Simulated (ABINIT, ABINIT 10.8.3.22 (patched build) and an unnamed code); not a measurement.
**Do two plane-wave codes agree on Ca2H6Os (Fm-3m)?**

At matched settings, how closely do two programs agree for Ca2H6Os (Fm-3m)?

Main program and level: ABINIT 10.8.3.22 (patched build) and the unnamed code; PBEsol and many-body steps on it, plane waves.

## 1. The structure

It takes space group Fm-3m (No. 225, cubic). The conventional cell has a = 7.230 Å, b = 7.230 Å, c = 7.230 Å, α = 90.00°, β = 90.00°, γ = 90.00°. Ca has 12 H at 2.56 Å nearest. H has 1 Os at 1.71 Å and 4 H at 2.42 Å and 4 Ca at 2.56 Å nearest. Nearest to Os lie 6 H at 1.71 Å. Farther neighbours are not listed.

The cell and positions are those that the Materials Project relaxed with its own functionals (PBE, PBE+U or r2SCAN), kept fixed. Spin-orbit coupling is left out unless a step names it.

## 2. Empty states on the mesh, 2×2×2 mesh, 190 bands

This step: ABINIT 10.8.3.22 (patched build); DFT, PBEsol, plane waves, norm-conserving pseudopotentials.

The sums over transitions need many empty states on a uniform mesh; this step solves for them.

The input, run.abi:

```
acell 3*1.0 Angstrom
rprim 
  -0.000000000000 3.614821300000 3.614821300000
  3.614821300000 -0.000000000000 3.614821300000
  3.614821300000 3.614821300000 -0.000000000000
ntypat 3
znucl 20 1 76
natom 9
typat 1 1 2 2 2 2 2 2 3
xred 
  0.250000000000 0.250000000000 0.250000000000
  0.750000000000 0.750000000000 0.750000000000
  0.762819760000 0.237180240000 0.237180240000
  0.237180240000 0.762819760000 0.762819760000
  0.237180240000 0.762819760000 0.237180240000
  0.762819760000 0.237180240000 0.762819760000
  0.237180240000 0.237180240000 0.762819760000
  0.762819760000 0.762819760000 0.237180240000
  0.000000000000 0.000000000000 0.000000000000
pp_dirpath "pseudos"
pseudos "Ca.upf, H.upf, Os.upf"
ecut 33
ngkpt 2 2 2
nshiftk 1
shiftk 0 0 0
kptopt 1
chksymbreak 0
iscf -2
irdden 1
istwfk *1
nband 190
nbdbuf 16
tolwfr 1e-09
nstep 60
prtvol 0
indata_prefix "in"
outdata_prefix "out"
tmpdata_prefix "tmp"
```

On the command line:

```
abinit run.abi > log
```

Numbers of over 12 decimals in the logs are rounded to 6 here.

The program printed:

```text
.Version 10.8.3.22 of ABINIT. v10.8.2 released Aug 2026.

 Symmetries : space group Fm -3 m (#225); Bravais cF (face-center cubic)
[... echo of the input left out ...]
== DATASET  1 ==================================================================
-   mpi_nproc: 1, omp_nthreads: -1 (-1 if OMP is not activated)

--- !DatasetInfo
iteration_state: {dtset: 1, }
dimensions: {natom: 9, nkpt: 3, mband: 190, nsppol: 1, nspinor: 1, nspden: 1, mpw: 5817, }
cutoff_energies: {ecut:  33.0, pawecutdg:  -1.0, }
[...]
2.69139    2.69139    2.69139    2.72850    2.72850    2.72850    2.73674    2.73674
   2.73674    2.89049    2.89049    2.89050    2.90652    2.90653    2.90653    2.94158
   2.94176    2.94229    2.96615    2.96661    2.97020    2.97800
 prteigrs : prtvol=0 or 1, do not print more k-points.

== END DATASET(S) ==============================================================
================================================================================

 -outvars: echo values of variables after computation  --------
            nband         190
             nkpt           3
          spgroup         225
 [... the other variables as echoed above ...]

 Calculation completed.
```

Elapsed: 2 min, on 1 MPI rank of Arm Neoverse V2, shared host; peak memory 0.13 GiB.

Numbers from this step:

```yaml
gap: 2.604 eV
k_of_the_valence_top: 0.5, 0.5, 0
k_of_the_conduction_bottom: 0.5, 0.5, 0
least_direct_gap: 2.604 eV
k_points_computed: 3
lowest_point_of_the_top_converged_band_above_the_valence_top: 69.6299 eV
```

On this mesh the gap is 2.604 eV.

The density comes from a self-consistent run that is not shown.

## 3. Screening, 2×2×2 mesh, 83 bands, screening to 114.3 eV

The RPA dielectric matrix is built and inverted for each q.

This step: RPA screening on PBEsol, plane waves, norm-conserving pseudopotentials.

Changes to run.abi since step 2:

```diff
@@ -27,10 +27,11 @@
 chksymbreak 0
-iscf -2
-irdden 1
 istwfk *1
-nband 190
-nbdbuf 16
-tolwfr 1e-09
-nstep 60
-prtvol 0
+occopt 1
+irdwfk 1
+optdriver 3
+nband 83
+ecuteps 4.2
+inclvkb 2
+awtr 1
+symchi 1
 indata_prefix "in"
```

On the command line:

```
abinit run.abi > log
```

The program printed:

```text
.Version 10.8.3.22 of ABINIT. v10.8.2 released Aug 2026.

 Symmetries : space group Fm -3 m (#225); Bravais cF (face-center cubic)
[... echo of the input left out ...]
== DATASET  1 ==================================================================
-   mpi_nproc: 1, omp_nthreads: -1 (-1 if OMP is not activated)

--- !DatasetInfo
iteration_state: {dtset: 1, }
dimensions: {natom: 9, nkpt: 3, mband: 83, nsppol: 1, nspinor: 1, nspden: 1, mpw: 5817, }
cutoff_energies: {ecut:  33.0, pawecutdg:  -1.0, }
electrons: {nelect:   4.20000000E+01, charge:   0.00000000E+00, occopt:   1.00000000E+00, tsmear:   1.00000000E-02, }

 SCREENING: Calculation of the susceptibility and dielectric matrices

 Based on a program developped by R.W. Godby, V. Olevano, G. Onida, and L. Reining.
 Incorporated in ABINIT by V. Olevano, G.-M. Rignanese, and M. Torrent.
.Using double precision arithmetic ; gwpc =  8

[... cell and pseudopotentials left out ...]
--------------------------------------------------------------------------------

 ==== K-mesh for the wavefunctions ====
 Number of points in the irreducible wedge :     3
[... list of points left out ...]
 Together with 48 symmetry operations and time-reversal symmetry
 yields     8 points in the full Brillouin Zone.

 ==== Q-mesh for the screening function ====
 Number of points in the irreducible wedge :     3
[... list of points left out ...]
 Together with 48 symmetry operations and time-reversal symmetry
 yields     8 points in the full Brillouin Zone.

 setmesh: FFT mesh size selected  =    36x   36x   36
          total number of points  =        46656

 vcoul_init : cutoff-mode = AUXILIARY_FUNCTION
 q-points for optical limit:   1
     1)      0.000010    0.000020    0.000030

- screening: taking advantage of time-reversal symmetry
- Maximum band index for partially occupied states nbvw = 21
- Remaining bands to be divided among processors   nbcw = 62
- Number of bands treated by each node ~62

 Number of electrons calculated from density =   42.0000; Expected =   42.0000
 average of density, n =  0.065881
 r_s =    1.5360
 omega_plasma =   24.7592 [eV]

 calculating chi0 at frequencies [eV] :
  1    0.000000E+00    0.000000E+00
  2    0.000000E+00    2.475921E+01

--------------------------------------------------------------------------------
  q-point number  1        q = ( 0.000000, 0.000000, 0.000000) [r.l.u.]
--------------------------------------------------------------------------------
[... chi0 elements left out ...]
 For q-point:  0.000010 0.000020 0.000030
  dielectric constant =   4.7287
  dielectric constant without local fields =   5.7233

  Average fulfillment of the sum rule on Im[epsilon] for q-point    1 :     53.43  [%]
[... wings left out ...]
  q-point number  2        q = ( 0.500000, 0.000000, 0.000000) [r.l.u.]
--------------------------------------------------------------------------------
[... chi0 elements left out ...]
  Average fulfillment of the sum rule on Im[epsilon] for q-point    2 :     61.84  [%]

 [... 1 further q-points ...]
```

Wall time 27 s (1 MPI rank); peak memory 0.39 GiB.

Numbers from this step:

```
ε∞ with local fields, on this mesh, along the program's q direction : 4.729
the same without local fields                                       : 5.723
plasma frequency                                                    : 24.76 eV
plane waves in the screening matrix                                 : 259
```

Local fields lower ε∞ by 17 %. On a Γ-centred mesh this coarse the value itself is usually too large, while a short band sum pulls it down.

## 4. ABINIT, norm-conserving, Godby-Needs plasmon pole

The self-energy is evaluated for the states that the input lists, and the levels follow from it, in one-shot runs by the linearised quasiparticle equation.

This step: G0W0 on PBEsol, plane waves, norm-conserving pseudopotentials.

Changes to run.abi since step 3:

```diff
@@ -30,8 +30,17 @@
 irdwfk 1
-optdriver 3
+optdriver 4
 nband 83
+gwcalctyp 0
+ecutsigx 33
+symsigma 1
+nkptgw 2
+kptgw 
+  0.5000000000 0.5000000000 0.0000000000
+  0.0000000000 0.0000000000 0.0000000000
+bdgw 
+  20 23
+  19 23
 ecuteps 4.2
-inclvkb 2
-awtr 1
-symchi 1
+irdscr 1
+ppmodel 1
 indata_prefix "in"
```

On the command line:

```
abinit run.abi > log
```

The program printed:

```text
.Version 10.8.3.22 of ABINIT. v10.8.2 released Aug 2026.

 Symmetries : space group Fm -3 m (#225); Bravais cF (face-center cubic)
[... echo of the input left out ...]
== DATASET  1 ==================================================================
-   mpi_nproc: 1, omp_nthreads: -1 (-1 if OMP is not activated)

--- !DatasetInfo
iteration_state: {dtset: 1, }
dimensions: {natom: 9, nkpt: 3, mband: 83, nsppol: 1, nspinor: 1, nspden: 1, mpw: 5817, }
cutoff_energies: {ecut:  33.0, pawecutdg:  -1.0, }
electrons: {nelect:   4.20000000E+01, charge:   0.00000000E+00, occopt:   1.00000000E+00, tsmear:   1.00000000E-02, }

 SIGMA: Calculation of the GW corrections

 Based on a program developped by R.W. Godby, V. Olevano, G. Onida, and L. Reining.
 Incorporated in ABINIT by V. Olevano, G.-M. Rignanese, and M. Torrent.
.Using double precision arithmetic ; gwpc =  8

[... cell and pseudopotentials left out ...]
--------------------------------------------------------------------------------

 ==== K-mesh for the wavefunctions ====
 Number of points in the irreducible wedge :     3
[... list of points left out ...]
 Together with 48 symmetry operations and time-reversal symmetry
 yields     8 points in the full Brillouin Zone.

 ==== Q-mesh for screening function ====
 Number of points in the irreducible wedge :     3
[... list of points left out ...]
 Together with 48 symmetry operations and time-reversal symmetry
 yields     8 points in the full Brillouin Zone.

 vcoul_init : cutoff-mode = AUXILIARY_FUNCTION
 q-points for optical limit:   1
     1)      0.000010    0.000020    0.000030
 setmesh: FFT mesh size selected  =    50x   50x   50
          total number of points  =       125000

 Number of electrons calculated from density =   42.0000; Expected =   42.0000
 average of density, n =  0.065881
 r_s =    1.5360
 omega_plasma =   24.7592 [eV]

 === KS Band Gaps ===
  >>>> For spin  1
   Minimum direct gap =   2.6043 [eV], located at k-point      :   0.5000  0.5000  0.0000
   Fundamental gap    =   2.6043 [eV], Top of valence bands at :   0.5000  0.5000  0.0000
                                       Bottom of conduction at :   0.5000  0.5000  0.0000
 SIGMA fundamental parameters:
 PLASMON POLE MODEL  1
 number of plane-waves for SigmaX                 5817
 number of plane-waves for SigmaC and W            259
 number of plane-waves for wavefunctions          5817
 number of bands                                    83
 number of independent spin polarizations            1
 number of spinorial components                      1
 number of k-points in IBZ                           3
 number of q-points in IBZ                           3
 number of symmetry operations                      48
 number of k-points in BZ                            8
 number of q-points in BZ                            8
 number of frequencies for dSigma/dE                 9
 frequency step for dSigma/dE [eV]                0.25
 number of omega for Sigma on real axis              0
 max omega for Sigma on real axis  [eV]           0.00
 zcut for avoiding poles [eV]                     0.10

 EPSILON^-1 parameters (SCR file):
 dimension of the eps^-1 matrix on file            259
 dimension of the eps^-1 matrix used               259
 number of plane-waves for wavefunctions          5817
 number of bands                                    83
 number of q-points in IBZ                           3
 number of frequencies                               2
 number of real frequencies                          1
 number of imag frequencies                          1

 matrix elements of self-energy operator (all in [eV])

 Perturbative Calculation

--- !SelfEnergy_ee
iteration_state: {dtset: 1, }
kpoint     : [   0.500,    0.500,    0.000, ]
spin       : 1
KS_gap     :    2.604
QP_gap     :    3.834
Delta_QP_KS:    1.230
data: !SigmaeeData |
     Band     E0 <VxcDFT>   SigX SigC(E0)      Z dSigC/dE  Sig(E)    E-E0       E
       20   4.616 -17.054 -19.640   3.181   0.799  -0.252 -16.579   0.475   5.091
       21   4.616 -17.054 -19.640   3.181   0.799  -0.252 -16.579   0.475   5.091
       22   7.221 -13.746  -8.661  -3.030   0.829  -0.206 -12.042   1.705   8.925
       23   8.171 -12.329  -6.155  -3.738   0.831  -0.203 -10.304   2.025  10.196

--- !SelfEnergy_ee
iteration_state: {dtset: 1, }
kpoint     : [   0.000,    0.000,    0.000, ]
spin       : 1
KS_gap     :    4.543
QP_gap     :    6.528
Delta_QP_KS:    1.985
data: !SigmaeeData |
     Band     E0 <VxcDFT>   SigX SigC(E0)      Z dSigC/dE  Sig(E)    E-E0       E
       19   4.447 -16.649 -19.388   3.180   0.798  -0.252 -16.297   0.352   4.799
       20   4.447 -16.649 -19.388   3.180   0.798  -0.252 -16.297   0.352   4.799
       21   4.447 -16.649 -19.388   3.180   0.798  -0.252 -16.297   0.352   4.799
       22   8.990 -14.735  -8.063  -3.825   0.821  -0.218 -12.398   2.338  11.327
       23   8.990 -14.735  -8.063  -3.825   0.821  -0.218 -12.398   2.338  11.327

== END DATASET(S) ==============================================================
================================================================================

 -outvars: echo values of variables after computation  --------
           etotal      0.0000000000E+00
            nband          83
             nkpt           3
          spgroup         225
 [... the other variables as echoed above ...]

 Calculation completed.
```

The job ended after 11 s (1 MPI rank; peak memory 0.32 GiB).

This step gave:

| Quantity | Value |
| --- | --- |
| G0W0 gap on the points computed | 3.834 eV |
| starting gap on the mesh | 2.604 eV |
| k of the valence top | 0.5, 0.5, 0 |
| k of the conduction bottom | 0.5, 0.5, 0 |
| Z at the valence top | 0.799 |
| Z at the conduction bottom | 0.829 |
| least direct G0W0 gap on the computed points | 3.834 eV |

The gap on the mesh goes from 2.60 eV to 3.83 eV, a correction of +1.23 eV.

## 5. Screening, 2×2×2 mesh, 83 bands, screening to 114.3 eV

This step: RPA screening on PBEsol, plane waves, norm-conserving pseudopotentials.

Changes to run.abi since step 4:

```diff
@@ -30,17 +30,14 @@
 irdwfk 1
-optdriver 4
+optdriver 3
 nband 83
-gwcalctyp 0
-ecutsigx 33
-symsigma 1
-nkptgw 2
-kptgw 
-  0.5000000000 0.5000000000 0.0000000000
-  0.0000000000 0.0000000000 0.0000000000
-bdgw 
-  20 23
-  19 23
 ecuteps 4.2
-irdscr 1
-ppmodel 1
+inclvkb 2
+awtr 1
+symchi 1
+gwcalctyp 2
+nfreqre 16
+freqremax 40 eV
+nfreqim 8
+spmeth 1
+nomegasf 120
 indata_prefix "in"
```

On the command line:

```
abinit run.abi > log
```

The program printed:

```text
.Version 10.8.3.22 of ABINIT. v10.8.2 released Aug 2026.

 Symmetries : space group Fm -3 m (#225); Bravais cF (face-center cubic)
[... echo of the input left out ...]
== DATASET  1 ==================================================================
-   mpi_nproc: 1, omp_nthreads: -1 (-1 if OMP is not activated)

--- !DatasetInfo
iteration_state: {dtset: 1, }
dimensions: {natom: 9, nkpt: 3, mband: 83, nsppol: 1, nspinor: 1, nspden: 1, mpw: 5817, }
cutoff_energies: {ecut:  33.0, pawecutdg:  -1.0, }
electrons: {nelect:   4.20000000E+01, charge:   0.00000000E+00, occopt:   1.00000000E+00, tsmear:   1.00000000E-02, }

 SCREENING: Calculation of the susceptibility and dielectric matrices

 Based on a program developped by R.W. Godby, V. Olevano, G. Onida, and L. Reining.
 Incorporated in ABINIT by V. Olevano, G.-M. Rignanese, and M. Torrent.
.Using double precision arithmetic ; gwpc =  8

[... cell and pseudopotentials left out ...]
--------------------------------------------------------------------------------

 ==== K-mesh for the wavefunctions ====
 Number of points in the irreducible wedge :     3
[... list of points left out ...]
 Together with 48 symmetry operations and time-reversal symmetry
 yields     8 points in the full Brillouin Zone.

 ==== Q-mesh for the screening function ====
 Number of points in the irreducible wedge :     3
[... list of points left out ...]
 Together with 48 symmetry operations and time-reversal symmetry
 yields     8 points in the full Brillouin Zone.

 setmesh: FFT mesh size selected  =    36x   36x   36
          total number of points  =        46656

 vcoul_init : cutoff-mode = AUXILIARY_FUNCTION
 q-points for optical limit:   1
     1)      0.000010    0.000020    0.000030

- screening: taking advantage of time-reversal symmetry
- Maximum band index for partially occupied states nbvw = 21
- Remaining bands to be divided among processors   nbcw = 62
- Number of bands treated by each node ~62

 Number of electrons calculated from density =   42.0000; Expected =   42.0000
 average of density, n =  0.065881
 r_s =    1.5360
 omega_plasma =   24.7592 [eV]

 calculating chi0 at frequencies [eV] :
  1    0.000000E+00    0.000000E+00
  2    2.666667E+00    0.000000E+00
  3    5.333333E+00    0.000000E+00
[...]
23    0.000000E+00    6.305739E+01
 24    0.000000E+00    8.878549E+01

--------------------------------------------------------------------------------
  q-point number  1        q = ( 0.000000, 0.000000, 0.000000) [r.l.u.]
--------------------------------------------------------------------------------
[... chi0 elements left out ...]
  [... further frequencies ...]

 No. of calculated frequencies >  15, stop printing
 For q-point:  0.000010 0.000020 0.000030
  dielectric constant =   4.7583
  dielectric constant without local fields =   5.7655

  Average fulfillment of the sum rule on Im[epsilon] for q-point    1 :     53.43  [%]
[... wings left out ...]
  q-point number  2        q = ( 0.500000, 0.000000, 0.000000) [r.l.u.]
--------------------------------------------------------------------------------
[... chi0 elements left out ...]
  [... further frequencies ...]

 No. of calculated frequencies >  15, stop printing
  Average fulfillment of the sum rule on Im[epsilon] for q-point    2 :     61.84  [%]

 [... 1 further q-points ...]
```

It took 33 s on 1 MPI rank; peak memory 0.54 GiB.

Numbers from this step:

| Item | Value |
| --- | --- |
| ε∞ with local fields, on this mesh, along the program's q direction | 4.758 |
| the same without local fields | 5.766 |
| plasma frequency | 24.76 eV |
| plane waves in the screening matrix | 259 |

(Continued in part 2 of 3.)

[Paths, hosts, dates, memory and timing lines, banners, echoed tables and standing remarks are left out of the program output.]

[Logs are printed without paths, hosts, clocks, repeated set-up lines and the standing remarks that a program may print on its own settings, such as how far it seeks lower states.]

[Runs of the session that timed out or met a known fault of the program may be left out.]

[Hosts, paths, dates, database ids (printed as entryN), source tags and the programs' standing remarks are cut or masked in the printed files.]

[G0W0 gaps are taken among the corrected bands and points alone; a level outside them can change the order at an edge.]

[Where the unnamed code stands beside ABINIT at settings called matched, ABINIT's density can come from a denser mesh and the files from another edition; pairs whose starting gaps differed by over 0.03 eV were left out, so agreement reads better than it is.]
